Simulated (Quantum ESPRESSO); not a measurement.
# How the functional moves the magnetism of CuF2, part 2 of 3

Two starts of CuF2 are run at each rung of the functional.

Quantum ESPRESSO 7.5; LDA with U = 6 eV on Cu d (ortho-atomic projectors); plane waves with GBRV 1.5 LDA potentials, no spin-orbit coupling (settings of the first rung).

So far, largest spin moment in the atom's sphere (μB): step 2 (rung 1, start ferro ++, LDA GBRV, Quantum ESPRESSO) 0.807; step 3 (rung 1, start antiferro +-, LDA GBRV, Quantum ESPRESSO) 0.788; step 4 (rung 2, start ferro ++, PBEsol GBRV, Quantum ESPRESSO) 0.820; step 5 (rung 2, start antiferro +-, PBEsol GBRV, Quantum ESPRESSO) 0.803.

**6. Rung 3, start ferro ++**

Level of this step: PBE with U = 6 eV on Cu d (ortho-atomic projectors); plane waves with GBRV 1.5 PBE potentials, no spin-orbit coupling (Quantum ESPRESSO).

pw.in

```
&CONTROL
  calculation = 'scf'
  prefix = 'pwscf'
  outdir = './tmp'
  pseudo_dir = './pseudo'
  disk_io = 'nowf'
  tprnfor = .true.
  tstress = .true.
/
&SYSTEM
  ibrav = 0
  nat = 6
  ntyp = 2
  ecutwfc = 40
  ecutrho = 280
  nbnd = 45
  occupations = 'smearing'
  smearing = 'fd'
  degauss = 0.00999582
  nspin = 2
  starting_magnetization(1) = 0.0526
  starting_magnetization(2) = 0
/
&ELECTRONS
  conv_thr = 1.2d-08
  electron_maxstep = 150
  mixing_beta = 0.3
/
ATOMIC_SPECIES
Cu     63.5460 cu_pbe_v1.2.uspp.F.UPF
F      18.9984 f_pbe_v1.4.uspp.F.UPF
CELL_PARAMETERS angstrom
   3.3200000000    0.0000000000    0.0000000000
   0.0000000000    4.5400000000    0.0000000000
  -2.7868682953    0.0000000000    4.5589330534
ATOMIC_POSITIONS crystal
Cu      0.0000000000    0.0000000000    0.0000000000
Cu      0.0000000000    0.5000000000    0.5000000000
F       0.2560000000    0.3000000000    0.3000000000
F       0.7440000000    0.8000000000    0.2000000000
F       0.7440000000    0.7000000000    0.7000000000
F       0.2560000000    0.2000000000    0.8000000000
K_POINTS automatic
8 8 8 0 0 0
HUBBARD {ortho-atomic}
U Cu-3d 6.0000
```

Command:

```sh
$ OMP_NUM_THREADS=1 mpirun -n 4 pw.x -nk 4 -in pw.in > pw.out
```

What it wrote:

```text
     [... lines left out ...]
Program PWSCF v.7.5 starts
     [... lines left out ...]
     number of atoms/cell      =            6
     [... lines left out ...]
     number of electrons       =        66.00
     number of Kohn-Sham states=           45
     kinetic-energy cutoff     =      40.0000  Ry
     charge density cutoff     =     280.0000  Ry
     scf convergence threshold =      1.2E-08
     [... lines left out ...]
      4 Sym. Ops., with inversion, found ( 2 have fractional translation)
     [... lines left out ...]
     number of k points=   170  Fermi-Dirac smearing, width (Ry)=  0.0100
     [... lines left out ...]
     iteration # 17     ecut=    40.00 Ry     beta= 0.30
     [... lines left out ...]
     Magnetic moment per site  (integrated on atomic sphere of radius R)
     atom   1 (R=0.237)  charge= 16.2545  magn=  0.8259
     atom   2 (R=0.237)  charge= 16.2545  magn=  0.8259
     atom   3 (R=0.237)  charge=  6.3429  magn=  0.0780
     atom   4 (R=0.237)  charge=  6.3429  magn=  0.0780
     atom   5 (R=0.237)  charge=  6.3429  magn=  0.0780
     atom   6 (R=0.237)  charge=  6.3429  magn=  0.0780
     [... lines left out ...]
     Tr[ns(  1)] (up, down, total) =   4.96960  4.13913  9.10873
     [... lines left out ...]
     Tr[ns(  2)] (up, down, total) =   4.96960  4.13913  9.10873
     [... lines left out ...]
     the Fermi energy is     6.0965 ev
!    total energy              =   -1001.92719781 Ry
     estimated scf accuracy    <          4.8E-09 Ry
     smearing contrib. (-TS)   =      -0.00000191 Ry
     [... lines left out ...]
     total magnetization       =     2.00 Bohr mag/cell
     absolute magnetization    =     2.11 Bohr mag/cell
     convergence has been achieved in  17 iterations
     [... lines left out ...]
     Total force =     0.028402     Total SCF correction =     0.000073
     [... lines left out ...]
          total   stress  (Ry/bohr**3)                   (kbar)     P=       76.27
     [... lines left out ...]
```

Elapsed: 4.9 min, on 4 MPI ranks of Intel Xeon Platinum 8259CL at 2.50GHz (Skylake/Cascade Lake), shared host; peak memory 0.99 GiB; 20 min of CPU time.

Read from the output:

```yaml
magnetization: 2 μB
final_state: ferromagnetic
largest_moment: 0.8259 μB
```

**7. Rung 3, start antiferro +-**

Edit pw.in of step 6 so:

```diff
@@ -12,6 +12,6 @@
   nat = 6
-  ntyp = 2
+  ntyp = 3
   ecutwfc = 40
   ecutrho = 280
-  nbnd = 45
+  nbnd = 44
   occupations = 'smearing'
@@ -21,3 +21,4 @@
   starting_magnetization(1) = 0.0526
-  starting_magnetization(2) = 0
+  starting_magnetization(2) = -0.0526
+  starting_magnetization(3) = 0
 /
@@ -29,3 +30,4 @@
 ATOMIC_SPECIES
-Cu     63.5460 cu_pbe_v1.2.uspp.F.UPF
+Cu1    63.5460 cu_pbe_v1.2.uspp.F.UPF
+Cu2    63.5460 cu_pbe_v1.2.uspp.F.UPF
 F      18.9984 f_pbe_v1.4.uspp.F.UPF
@@ -36,4 +38,4 @@
 ATOMIC_POSITIONS crystal
-Cu      0.0000000000    0.0000000000    0.0000000000
-Cu      0.0000000000    0.5000000000    0.5000000000
+Cu1     0.0000000000    0.0000000000    0.0000000000
+Cu2     0.0000000000    0.5000000000    0.5000000000
 F       0.2560000000    0.3000000000    0.3000000000
@@ -45,2 +47,3 @@
 HUBBARD {ortho-atomic}
-U Cu-3d 6.0000
+U Cu1-3d 6.0000
+U Cu2-3d 6.0000
```

What it wrote:

```text
     [... lines left out ...]
Program PWSCF v.7.5 starts
     [... lines left out ...]
     number of atoms/cell      =            6
     [... lines left out ...]
     number of electrons       =        66.00
     number of Kohn-Sham states=           44
     kinetic-energy cutoff     =      40.0000  Ry
     charge density cutoff     =     280.0000  Ry
     scf convergence threshold =      1.2E-08
     [... lines left out ...]
      2 Sym. Ops., with inversion, found
     [... lines left out ...]
     number of k points=   260  Fermi-Dirac smearing, width (Ry)=  0.0100
     [... lines left out ...]
     iteration # 16     ecut=    40.00 Ry     beta= 0.30
     [... lines left out ...]
     Magnetic moment per site  (integrated on atomic sphere of radius R)
     atom   1 (R=0.237)  charge= 16.2568  magn=  0.8097
     atom   2 (R=0.237)  charge= 16.2576  magn= -0.8096
     atom   3 (R=0.237)  charge=  6.3423  magn=  0.0011
     atom   4 (R=0.237)  charge=  6.3418  magn= -0.0011
     atom   5 (R=0.237)  charge=  6.3423  magn=  0.0011
     atom   6 (R=0.237)  charge=  6.3418  magn= -0.0011
     [... lines left out ...]
     Tr[ns(  1)] (up, down, total) =   4.96584  4.14868  9.11452
     [... lines left out ...]
     Tr[ns(  2)] (up, down, total) =   4.14868  4.96584  9.11452
     [... lines left out ...]
     the Fermi energy is     6.1338 ev
!    total energy              =   -1001.93012523 Ry
     estimated scf accuracy    <          4.2E-09 Ry
     smearing contrib. (-TS)   =      -0.00000074 Ry
     [... lines left out ...]
     total magnetization       =     0.00 Bohr mag/cell
     absolute magnetization    =     1.94 Bohr mag/cell
     convergence has been achieved in  16 iterations
     [... lines left out ...]
     Total force =     0.025221     Total SCF correction =     0.000028
     [... lines left out ...]
          total   stress  (Ry/bohr**3)                   (kbar)     P=       74.83
     [... lines left out ...]
```

Wall time 6.8 min (4 MPI ranks); peak memory 1.3 GiB; 27 min of CPU time.

Numbers from this step:

```
magnetization  : 0 μB
final state    : antiferromagnetic
largest moment : 0.8097 μB
```

**8. Rung 4, start ferro ++**

Edit pw.in of step 7 so:

```diff
@@ -12,6 +12,7 @@
   nat = 6
-  ntyp = 3
+  ntyp = 2
   ecutwfc = 40
   ecutrho = 280
-  nbnd = 44
+  nbnd = 45
+  input_dft = 'wc'
   occupations = 'smearing'
@@ -21,4 +22,3 @@
   starting_magnetization(1) = 0.0526
-  starting_magnetization(2) = -0.0526
-  starting_magnetization(3) = 0
+  starting_magnetization(2) = 0
 /
@@ -30,4 +30,3 @@
 ATOMIC_SPECIES
-Cu1    63.5460 cu_pbe_v1.2.uspp.F.UPF
-Cu2    63.5460 cu_pbe_v1.2.uspp.F.UPF
+Cu     63.5460 cu_pbe_v1.2.uspp.F.UPF
 F      18.9984 f_pbe_v1.4.uspp.F.UPF
@@ -38,4 +37,4 @@
 ATOMIC_POSITIONS crystal
-Cu1     0.0000000000    0.0000000000    0.0000000000
-Cu2     0.0000000000    0.5000000000    0.5000000000
+Cu      0.0000000000    0.0000000000    0.0000000000
+Cu      0.0000000000    0.5000000000    0.5000000000
 F       0.2560000000    0.3000000000    0.3000000000
@@ -47,3 +46,2 @@
 HUBBARD {ortho-atomic}
-U Cu1-3d 6.0000
-U Cu2-3d 6.0000
+U Cu-3d 6.0000
```

What it wrote:

```text
     [... lines left out ...]
Program PWSCF v.7.5 starts
     [... lines left out ...]
     number of atoms/cell      =            6
     [... lines left out ...]
     number of electrons       =        66.00
     number of Kohn-Sham states=           45
     kinetic-energy cutoff     =      40.0000  Ry
     charge density cutoff     =     280.0000  Ry
     scf convergence threshold =      1.2E-08
     [... lines left out ...]
      4 Sym. Ops., with inversion, found ( 2 have fractional translation)
     [... lines left out ...]
     number of k points=   170  Fermi-Dirac smearing, width (Ry)=  0.0100
     [... lines left out ...]
     iteration # 17     ecut=    40.00 Ry     beta= 0.30
     [... lines left out ...]
     Magnetic moment per site  (integrated on atomic sphere of radius R)
     atom   1 (R=0.237)  charge= 16.2492  magn=  0.8212
     atom   2 (R=0.237)  charge= 16.2492  magn=  0.8212
     atom   3 (R=0.237)  charge=  6.3234  magn=  0.0804
     atom   4 (R=0.237)  charge=  6.3234  magn=  0.0804
     atom   5 (R=0.237)  charge=  6.3234  magn=  0.0804
     atom   6 (R=0.237)  charge=  6.3234  magn=  0.0804
     [... lines left out ...]
     Tr[ns(  1)] (up, down, total) =   4.96756  4.14237  9.10993
     [... lines left out ...]
     Tr[ns(  2)] (up, down, total) =   4.96756  4.14237  9.10993
     [... lines left out ...]
     the Fermi energy is     5.9115 ev
!    total energy              =   -1001.26921633 Ry
     estimated scf accuracy    <          3.2E-09 Ry
     smearing contrib. (-TS)   =      -0.00000274 Ry
     [... lines left out ...]
     total magnetization       =     2.00 Bohr mag/cell
     absolute magnetization    =     2.11 Bohr mag/cell
     convergence has been achieved in  17 iterations
     [... lines left out ...]
     Total force =     0.021176     Total SCF correction =     0.000045
     [... lines left out ...]
          total   stress  (Ry/bohr**3)                   (kbar)     P=       20.04
     [... lines left out ...]
```

Wall time 4.9 min (4 MPI ranks); peak memory 0.99 GiB; 20 min of CPU time.

This step gave:

```yaml
magnetization: 2 μB
final_state: ferromagnetic
largest_moment: 0.8212 μB
```

**9. Rung 4, start antiferro +-**

Edit pw.in of step 8 so:

```diff
@@ -12,6 +12,6 @@
   nat = 6
-  ntyp = 2
+  ntyp = 3
   ecutwfc = 40
   ecutrho = 280
-  nbnd = 45
+  nbnd = 44
   input_dft = 'wc'
@@ -22,3 +22,4 @@
   starting_magnetization(1) = 0.0526
-  starting_magnetization(2) = 0
+  starting_magnetization(2) = -0.0526
+  starting_magnetization(3) = 0
 /
@@ -30,3 +31,4 @@
 ATOMIC_SPECIES
-Cu     63.5460 cu_pbe_v1.2.uspp.F.UPF
+Cu1    63.5460 cu_pbe_v1.2.uspp.F.UPF
+Cu2    63.5460 cu_pbe_v1.2.uspp.F.UPF
 F      18.9984 f_pbe_v1.4.uspp.F.UPF
@@ -37,4 +39,4 @@
 ATOMIC_POSITIONS crystal
-Cu      0.0000000000    0.0000000000    0.0000000000
-Cu      0.0000000000    0.5000000000    0.5000000000
+Cu1     0.0000000000    0.0000000000    0.0000000000
+Cu2     0.0000000000    0.5000000000    0.5000000000
 F       0.2560000000    0.3000000000    0.3000000000
@@ -46,2 +48,3 @@
 HUBBARD {ortho-atomic}
-U Cu-3d 6.0000
+U Cu1-3d 6.0000
+U Cu2-3d 6.0000
```

What it wrote:

```text
     [... lines left out ...]
Program PWSCF v.7.5 starts
     [... lines left out ...]
     number of atoms/cell      =            6
     [... lines left out ...]
     number of electrons       =        66.00
     number of Kohn-Sham states=           44
     kinetic-energy cutoff     =      40.0000  Ry
     charge density cutoff     =     280.0000  Ry
     scf convergence threshold =      1.2E-08
     [... lines left out ...]
      2 Sym. Ops., with inversion, found
     [... lines left out ...]
     number of k points=   260  Fermi-Dirac smearing, width (Ry)=  0.0100
     [... lines left out ...]
     iteration # 15     ecut=    40.00 Ry     beta= 0.30
     [... lines left out ...]
[key lines of the parts left out:]
total energy              =   -1001.27226209 Ry
total magnetization       =     0.00 Bohr mag/cell
```

Run time: 8.3 min. Hardware: 4 MPI ranks; peak memory 1.3 GiB.

Residual by cycle:

cycle, log10 residual and a bar from the least value:
```
        1        1.0 ##############################
        2        0.0 ##########################
        3       -0.4 #########################
        5       -1.7 ####################
        6       -2.7 ################
        7       -2.7 ################
        8       -4.0 ###########
        9       -3.6 #############
       10       -4.5 #########
       12       -4.0 ###########
       13       -5.9 ####
       14       -6.9
```

The run was cut off at its time limit.

After 14 cycles the residual stands at 1.4e-7.

**10. Rung 5, start ferro ++**

pw.in

```
&CONTROL
  calculation = 'scf'
  prefix = 'pwscf'
  outdir = './tmp'
  pseudo_dir = './pseudo'
  disk_io = 'nowf'
  tprnfor = .true.
  tstress = .true.
/
&SYSTEM
  ibrav = 0
  nat = 6
  ntyp = 2
  ecutwfc = 40
  ecutrho = 280
  nbnd = 45
  input_dft = 'revpbe'
  occupations = 'smearing'
  smearing = 'fd'
  degauss = 0.00999582
  nspin = 2
  starting_magnetization(1) = 0.0526
  starting_magnetization(2) = 0
/
&ELECTRONS
  conv_thr = 1.2d-08
  electron_maxstep = 150
  mixing_beta = 0.3
/
ATOMIC_SPECIES
Cu     63.5460 cu_pbe_v1.2.uspp.F.UPF
F      18.9984 f_pbe_v1.4.uspp.F.UPF
CELL_PARAMETERS angstrom
   3.3200000000    0.0000000000    0.0000000000
   0.0000000000    4.5400000000    0.0000000000
  -2.7868682953    0.0000000000    4.5589330534
ATOMIC_POSITIONS crystal
Cu      0.0000000000    0.0000000000    0.0000000000
Cu      0.0000000000    0.5000000000    0.5000000000
F       0.2560000000    0.3000000000    0.3000000000
F       0.7440000000    0.8000000000    0.2000000000
F       0.7440000000    0.7000000000    0.7000000000
F       0.2560000000    0.2000000000    0.8000000000
K_POINTS automatic
8 8 8 0 0 0
HUBBARD {ortho-atomic}
U Cu-3d 6.0000
```

What it wrote:

```text
     [... lines left out ...]
Program PWSCF v.7.5 starts
     [... lines left out ...]
     number of atoms/cell      =            6
     [... lines left out ...]
     number of electrons       =        66.00
     number of Kohn-Sham states=           45
     kinetic-energy cutoff     =      40.0000  Ry
     charge density cutoff     =     280.0000  Ry
     scf convergence threshold =      1.2E-08
     [... lines left out ...]
      4 Sym. Ops., with inversion, found ( 2 have fractional translation)
     [... lines left out ...]
     number of k points=   170  Fermi-Dirac smearing, width (Ry)=  0.0100
     [... lines left out ...]
     iteration #  8     ecut=    40.00 Ry     beta= 0.30
     [... lines left out ...]
[key lines of the parts left out:]
total energy              =   -1002.17591012 Ry
total magnetization       =     2.00 Bohr mag/cell
```

Run time: 3.3 min. Hardware: 4 MPI ranks; peak memory 0.98 GiB.

Residual by cycle:

cycle, log10 residual and a bar from the least value:
```
        1        0.9 ##############################
        2        0.0 ########################
        3       -0.2 ######################
        4       -1.1 #################
        5       -2.4 ########
        6       -2.7 ######
        7       -3.6
```

The run was cut off at its time limit.

After 7 cycles the residual stands at 2.4e-4.

(Part 2 of 3 ends here.)

[Logs and program files are shortened in this print: banners, set-up blocks, solver, clock and traceback lines can be left out without a mark of their own.]

[Logs are printed without paths, hosts, clocks, repeated set-up lines and the standing remarks that a program may print on its own settings, such as how far it seeks lower states.]

[Hosts, paths, dates, database ids (printed as entryN), source tags and the programs' standing remarks are cut or masked in the printed files.]

[Where a cell is said to come from a database of computed structures, the database is the Materials Project.]
